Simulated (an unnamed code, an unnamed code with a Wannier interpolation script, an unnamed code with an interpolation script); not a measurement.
Related calculations, starting from SnO2 (Cassiterite).

```xyz
6
Lattice="4.7380 0.0000 0.0000 0.0000 4.7380 0.0000 0.0000 0.0000 3.1865" Properties=species:S:1:pos:R:3 pbc="T T T"
Sn    0.0000    0.0000    0.0000
Sn    2.3690    2.3690    1.5933
O     1.4502    1.4502    0.0000
O     0.9188    3.8192    1.5933
O     3.2878    3.2878    0.0000
O     3.8192    0.9188    1.5933
```

Geometry: measured cell, hydrostatic strain, ions relaxed with LDA. The runs that relaxed it are not among those shown. PAW set soft_2, made with PBE.

Wannier-interpolated G0W0 bands on LDA under hydrostatic strain (4×4×6 mesh, 328 empty bands, screening to 160 eV); levels count from the valence top. The strain is equal on all axes where it is called hydrostatic, and the count of bands follows a fixed energy. Program: unnamed code.

```
 run  strain (%)  LDA gap (eV)  G0W0 gap (eV)
-2 %          -2         1.821          3.698
+0 %           0         1.112          2.777
+1 %           1         0.786          2.328
+2 %           2         0.481          1.875
```

**Question.** Fit the last column against the strain by a straight line and predict the withheld run, -1 % (strain = -1). How good is the prediction?

Least squares: the means are x = 0.25 and y = 2.669 eV; Σ(x − x̄)(y − ȳ) = -3.988 and Σ(x − x̄)² = 8.75, so the slope is -0.4557.

G0W0: 2.783 −0.4557 x eV, with an r.m.s. residual of 0.004 eV. It predicts 3.239 eV; the run gave 3.233 eV, a miss of −0.006 eV, 0 % of the range of the series. The prediction is good.

The slopes are −336 (LDA) and −456 (G0W0) meV per % of length; a third of that, times 100, is the volume deformation potential of the gap, -15.2 eV in G0W0.

Limits: not at the basis limit; no spin-orbit coupling; coarse k mesh.

Measured cost of this study's runs, whether or not they are used above (unnamed code, LDA, SnO2, 6 atoms, k-mesh 4×4×6, cutoff 420 eV), all on 1 × NVIDIA GB200 (shared by up to 2 runs) with 16 threads of Arm Neoverse V2, shared host:

| run | empty bands | screening cutoff | frequencies | runs | wall time |
| --- | --- | --- | --- | --- | --- |
| SCF and bands | – | – | – | 5 | 1.3 to 1.5 s each |
| SCF and Wannier overlaps (ended with an error) | – | – | – | 1 | 4.3 s |
| SCF and Wannier overlaps | – | – | – | 5 | 6 to 6.4 s each |
| G0W0 | 328 | 160 eV | contour deformation | 1 | 13 s |
| G0W0 | 338 | 160 eV | contour deformation | 1 | 13 s |
| G0W0 | 318 | 160 eV | contour deformation | 1 | 12 s |
| G0W0 | 348 | 160 eV | contour deformation | 1 | 14 s |
| G0W0 | 309 | 160 eV | contour deformation | 1 | 11 s |

[Paths, hosts, dates, memory and timing lines, banners, echoed tables and standing remarks are left out of the program output.]

[Logs are printed without paths, hosts, clocks, repeated set-up lines and the standing remarks that a program may print on its own settings, such as how far it seeks lower states.]

[Runs of the session that timed out or met a known fault of the program may be left out.]

[Hosts, paths, dates, database ids (printed as entryN), source tags and the programs' standing remarks are cut or masked in the printed files.]
